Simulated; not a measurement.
# BP (F-43m): Sb_B, q = 0, part 2 of 2

Wanted: the geometry of Sb_B at charge 0 in BP (F-43m), and the states that it brings. We take a cell of 54 host atoms with 1 B taken out and 1 Sb put in.

Plane-wave PAW DFT, r2SCAN; relaxation and single points of a defect supercell.

So far: Starting point; Relaxation, r2SCAN.

### Step 3. Single point on the relaxed structure

Level of this step: plane-wave PAW DFT, r2SCAN; single point of a neutral defect supercell on the structure relaxed with r2SCAN; PAW set soft_1.

This run also reports how far each state near the gap is spread.

q0.point/input.yaml

```yaml
crystal:
  checkpoint: "../q0.relax.run"
  host: checkpoint
basis:
  ecutwfc: 500
  xc_grid: 2
hamiltonian:
  xc: r2scan
  pseudopotentials: { kind: paw, paw: { folder: soft_1 } }
kpoints:
  mp_grid: { grid: [2, 2, 2], shift: [0.5, 0.5, 0.5] }
scf:
  occupations: { method: fixed }
  max_iter: 100
output:
  forces: true
  eigenvalues: true
  charged_corrections:
    epsilon: 9.31
    static_epsilon: 9.42
    defect_position: [0.666667, 0.333333, 0.666667]
  eigenstates: { localisation: true }
  populations: true
  band_densities: [{ bands: [v1, v1] }, { bands: [c1, c1] }]
  write_density: true
  write_potential: true
  volumetric_format: npy
  elf: true
checkpoint:
  read: "../q0.relax.run"
  write: "../q0.point.run"
  compress: false
  write_wavefunctions: false
  write_every: 100000
```

Run with:

```console
dft run input.yaml --threads 4 --pin off --max-ram 7536MiB --backend cpu --events-out ev --progress --plain --runs-dir out
```

Numbers of over 12 decimals in the logs are rounded to 6 here.

Log:

```text
[...]
crystal.checkpoint: the structure is that of <dir>, a `relax` run, at its step 7: its result, under r2scan at a charge of 0 e; 54 atoms read, 0 with a starting moment; crystal.structure_sha256 for this input is
[...]
Crystal: 54 atoms, lattice volume = 630.129 Å³
Basis set: ecut = 500 eV, 16049 PW (Γ), exchange–correlation on 144×144×144 points (8 copies of the dense FFT grid, shifted against one another)
Bands: 168, of which v1, the nominal top of the filled ones, is band 114 counted from 1 (113 counted from 0)
Symmetry: 1 space group operations
[...]
k-points: 4 of 8 (time reversal used)
[...]
SCF iter   1: F=—  HF=-31086.004735 eV  |F-HF|=—  |Δ(HF+E_count)|=         —  Δρ=1.80e-6  dr2=1.65e-8  dr2_τ=2.56e-10  ethr=2.29e-11  ⟨swp⟩=3.0  Hψ=1592  notcnv=0
[...]
SCF iter   2: F=-31086.004735 eV  HF=-31086.004735 eV  |F-HF|=3.53e-9  |Δ(HF+E_count)|=   5.72e-9  Δρ=1.13e-6  dr2=6.33e-9  dr2_τ=8.26e-11  ethr=7.22e-12  ⟨swp⟩=9.0  Hψ=3370  notcnv=0
SCF 1 converged in 2 iterations: F = -31086.004735 eV  dr2 = 6.33e-9
[...]
SCF converged after 2 iterations
Free energy (F): -31086.004735 eV
[...]
Internal energy: -31086.004735 eV  (E = F + TS)
E sigma→0 (E₀):  -31086.004735 eV
Fermi energy:    11.026359 eV
[...]
--- Forces (eV/Å), atoms counted from 1 ---
  atom   1  B     -0.00076128     0.00060803     0.00092593
  atom   2  P     -0.00064253     0.00003621     0.00072326
  [... 2 atoms left out ...]
  atom   5  B     -0.00192135     0.00015474    -0.00187969
  [... 16 atoms left out ...]
  atom  22  P      0.00823670     0.01059410     0.00830291
  [... 1 atom left out ...]
  atom  24  P      0.00140904     0.00261350    -0.00254834
  [... 3 atoms left out ...]
  atom  28  P     -0.00005493     0.00007705    -0.00083527
  atom  29  B     -0.00322410     0.00049974     0.00092841
  [... 7 atoms left out ...]
  atom  37  B     -0.00447314    -0.00065402    -0.00067675
  [... 2 atoms left out ...]
  atom  40  P      0.00217738    -0.00009289    -0.00172862
  atom  41  B      0.00099193    -0.00451812     0.00146504
  [... 3 atoms left out ...]
  atom  45  B      0.00082317     0.00041293    -0.00326963
  [... 1 atom left out ...]
  atom  47  Sb    -0.00164202     0.00089582    -0.00121403
  [... 7 atoms left out ...]
  max |Σ_I F_I| component: 1.48e-3 eV/Å
--- Band table (eV) ---
[...]
[... further k-points left out ...]
--- Löwdin populations: 54 sites ---
  site symbol       q [e]
     0      B      3.6485
     1      P      4.2731
  [... 2 atoms left out ...]
     4      B      3.6720
  [... 16 atoms left out ...]
    21      P      4.4441
  [... 1 atom left out ...]
    23      P      4.4465
  [... 3 atoms left out ...]
    27      P      4.4465
    28      B      3.6684
  [... 7 atoms left out ...]
    36      B      3.6719
  [... 2 atoms left out ...]
    39      P      4.4465
    40      B      3.6684
  [... 3 atoms left out ...]
    44      B      3.6684
  [... 1 atom left out ...]
    46     Sb     14.3109
  [... 7 atoms left out ...]
  spilling = 0.009313 (of n_electrons = 228.000000)
--- Band densities, each state counted as filled ---
  window                                       electrons  max residual (eV)  cut levels
  bands: [v1, v1]                               2.000000             2.0e-9           0
  bands: [c1, c1]                               2.000000             2.8e-5           1
```

The job ended after 21 s (4 threads of Intel Xeon Platinum 8488C (Sapphire Rapids), shared host; peak memory 2.7 GiB; 74 s of CPU time).

States next to the filling edge at the first k-point, on the run's own zero (eigenstates.tsv). The participation number counts the atoms that a state is spread over, of 54; bands count from 0.

| spin | band | energy (eV) | occupation | participation | largest share on | share |
| --- | --- | --- | --- | --- | --- | --- |
| both | 108 | 8.590 | 2.00 | 42.9 | Sb47 | 0.05 |
| both | 109 | 8.591 | 2.00 | 42.9 | Sb47 | 0.05 |
| both | 110 | 8.713 | 2.00 | 51.6 | Sb47 | 0.03 |
| both | 111 | 9.498 | 2.00 | 49.4 | Sb47 | 0.04 |
| both | 112 | 9.498 | 2.00 | 49.4 | Sb47 | 0.04 |
| both | 113 | 10.890 | 2.00 | 27.9 | Sb47 | 0.08 |
| both | 114 | 11.329 | 0.00 | 40.5 | Sb47 | 0.07 |
| both | 115 | 11.329 | 0.00 | 40.5 | Sb47 | 0.07 |
| both | 116 | 11.668 | 0.00 | 40.7 | Sb47 | 0.08 |
| both | 117 | 11.687 | 0.00 | 48.4 | P40 | 0.04 |
| both | 118 | 11.687 | 0.00 | 48.4 | P24 | 0.04 |

Under r2SCAN at the first k-point of a 2×2×2 shifted mesh, the highest filled state is spread over 28 of 54 atoms, and the lowest empty one, 0.44 eV above it, is spread over 41 of 54 atoms.

Valence electrons by atom (Löwdin), nearest atoms first, with the excess over far atoms of the same element, which can also hold differences between inequivalent host sites (the log counts sites from 0):

```
atom  distance from the centre (Å)  electrons  excess
Sb47                          0.06     14.311       -
 P22                          2.30      4.444   0.158
 P24                          2.37      4.447   0.160
 P40                          2.37      4.447   0.160
 P28                          2.37      4.447   0.160
 B41                          3.25      3.668   0.024
 B45                          3.25      3.668   0.024
 B29                          3.25      3.668   0.024
```

Smooth density of the highest filled band in the ac plane at fractional y = 0.333, through the centre, with atoms of B and Sb within 0.45 Å of it.

Ten even steps from '0' (-2.39 × 1e-2 Å⁻³) to '9' (2.72 × 1e-2 Å⁻³), each cell a mean:
```
455445444555555555555544444
444455554456677665554555544
444455654455667655545556554
444445555445555554555556554
444445554445555556665555554
555444554555555678997555545
565444555555555775699655445
576544555555555662059754555
566554566555555565348754555
555555555555555556677655665
555555555444555555566556765
445555554445555555555556765
455555555445555555555555665
555554555555555455555555665
555544455555444555555545555
565544455555544555555444455
566555555555554556555455444
556656555555555555555555554
455556655444555555554555554
444556655444555554444455554
444445555445555555544444444
544445566555554566655444445
555444556655554566765444445
555444455555544555565544444
```
Columns run along a (9.6 Å), rows up along c (9.6 Å). Atoms in or near the plane, at fractional coordinates: B at (0.00, 0.00), B at (0.00, 0.33), B at (0.00, 0.67), B at (0.33, 0.00), B at (0.33, 0.33), B at (0.33, 0.67), B at (0.67, 0.00), B at (0.67, 0.33), Sb at (0.67, 0.67).

Smooth density of the lowest empty band in the ac plane at fractional y = 0.333, through the centre, with atoms of B and Sb within 0.45 Å of it.

Ten even steps from '0' (0.07 × 1e-2 Å⁻³) to '9' (2.12 × 1e-2 Å⁻³), each cell a mean:
```
111001000111111112210011000
111012210011112333320012100
011001332000012344321012210
011111133100011112321111221
001111001110122211222110001
001112101111125632222221000
100012431221115841332222211
110012453232112560032123332
121111234222342144112113432
012232111211268514654202431
011233210111148951477411321
111123211111124773134311221
122111111111211243111110111
112110001111121112211100011
111111111221111112321100011
111011111221111122221111001
122001111111110024321123100
122100121110011113541013310
001100011110023211332101320
000000001111113421122111111
000000100111112321011111000
000000121012211221001111100
110000132111221122100011111
111000011111111011110000111
```
Columns run along a (9.6 Å), rows up along c (9.6 Å). Atoms in or near the plane, at fractional coordinates: B at (0.00, 0.00), B at (0.00, 0.33), B at (0.00, 0.67), B at (0.33, 0.00), B at (0.33, 0.33), B at (0.33, 0.67), B at (0.67, 0.00), B at (0.67, 0.33), Sb at (0.67, 0.67).

Valence density in the ac plane at fractional y = 0.333, through the centre, with atoms of B and Sb within 0.45 Å of it. It is the smooth field of the valence electrons, not physical close to the nuclei.

Ten steps, logarithmic in the rise over the least value, from '0' (0 e/Å³) to '9' (13 e/Å³), each cell a mean:
```
333333333333333333333333333
333333333333333333333333333
222233333221223332212233333
210123333210112332100123333
210012333200012333210012333
310001233210002355421001233
321101233321002478863101233
333222333332112379985211233
334333333333322348986322233
333333333333333334665333333
322233333222333332333223333
211123333211223332111112333
210012333210012332100001233
320001233210002333210001233
321101233321001233321001233
333222233333222233333212233
334333333333333333333333333
333333333333333333333333333
222333333222233333222233333
211123333210123333211123333
200012333210012333210012333
210001333310001233310001233
321001233322112233321001233
333222333333222333333222233
```
Columns run along a (9.6 Å), rows up along c (9.6 Å). Atoms in or near the plane, at fractional coordinates: B at (0.00, 0.00), B at (0.00, 0.33), B at (0.00, 0.67), B at (0.33, 0.00), B at (0.33, 0.33), B at (0.33, 0.67), B at (0.67, 0.00), B at (0.67, 0.33), Sb at (0.67, 0.67).

### Step 4. What came out

| Quantity | Value |
| --- | --- |
| charge | 0 |
| total moment | none, the run has no spin polarisation |
| energy gained in the first finished relaxation of this state as set up | 11.94 eV, from the randomly displaced start |
| largest displacement from the ideal sites | 0.41 Å |
| neighbours of Sb47 | P 2.35, P 2.35, P 2.35, P 2.36, B 3.22, B 3.22, B 3.22, B 3.26, B 3.26, B 3.26, B 3.26, B 3.26, B 3.26 Å |
| move of Sb47 off its site | 0.05 Å |
| highest filled state at the first k-point | spread over 28 of 54 atoms |
| lowest empty state at the first k-point | 0.44 eV above it, spread over 41 of 54 atoms |

At charge 0 the cell relaxes by 11.94 eV from its start (a figure that depends in part on that start) in its first finished relaxation; after the last one (r2SCAN) atoms stand up to 0.41 Å from the ideal sites; at the first k-point the highest filled state is spread over 28 of 54 atoms and the lowest empty one lies 0.44 eV above it. place-levels (r2SCAN) holds charge 0 at 0 μB (lowest) and 2 μB (0.62 eV over the lowest), and puts (+1/0) at 1.08 eV and (0/−1) at 1.53 eV (with band filling) above the valence top, with a gap of 1.41 eV. The energy fell by 11.943 eV from the randomly displaced start; against the sites as typed, P40 ends farthest off, by 0.41 Å, once the mean shift is taken out. What this leaves open: r2SCAN makes the gap too small and tends to spread out bound carriers; spin–orbit coupling, which can matter with heavy atoms, is left out.

[Logs are printed without paths, hosts, clocks, repeated set-up lines and the standing remarks that a program may print on its own settings, such as how far it seeks lower states.]

[Hosts, paths, dates, database ids (printed as entryN), source tags and the programs' standing remarks are cut or masked in the printed files.]

[A defect's name tells the site on which it was built; relaxed atoms can leave that site.]

[For some hosts the program warned that the k-mesh of the response run may be too coarse for force constants and the static dielectric constant; such warnings are not shown here.]
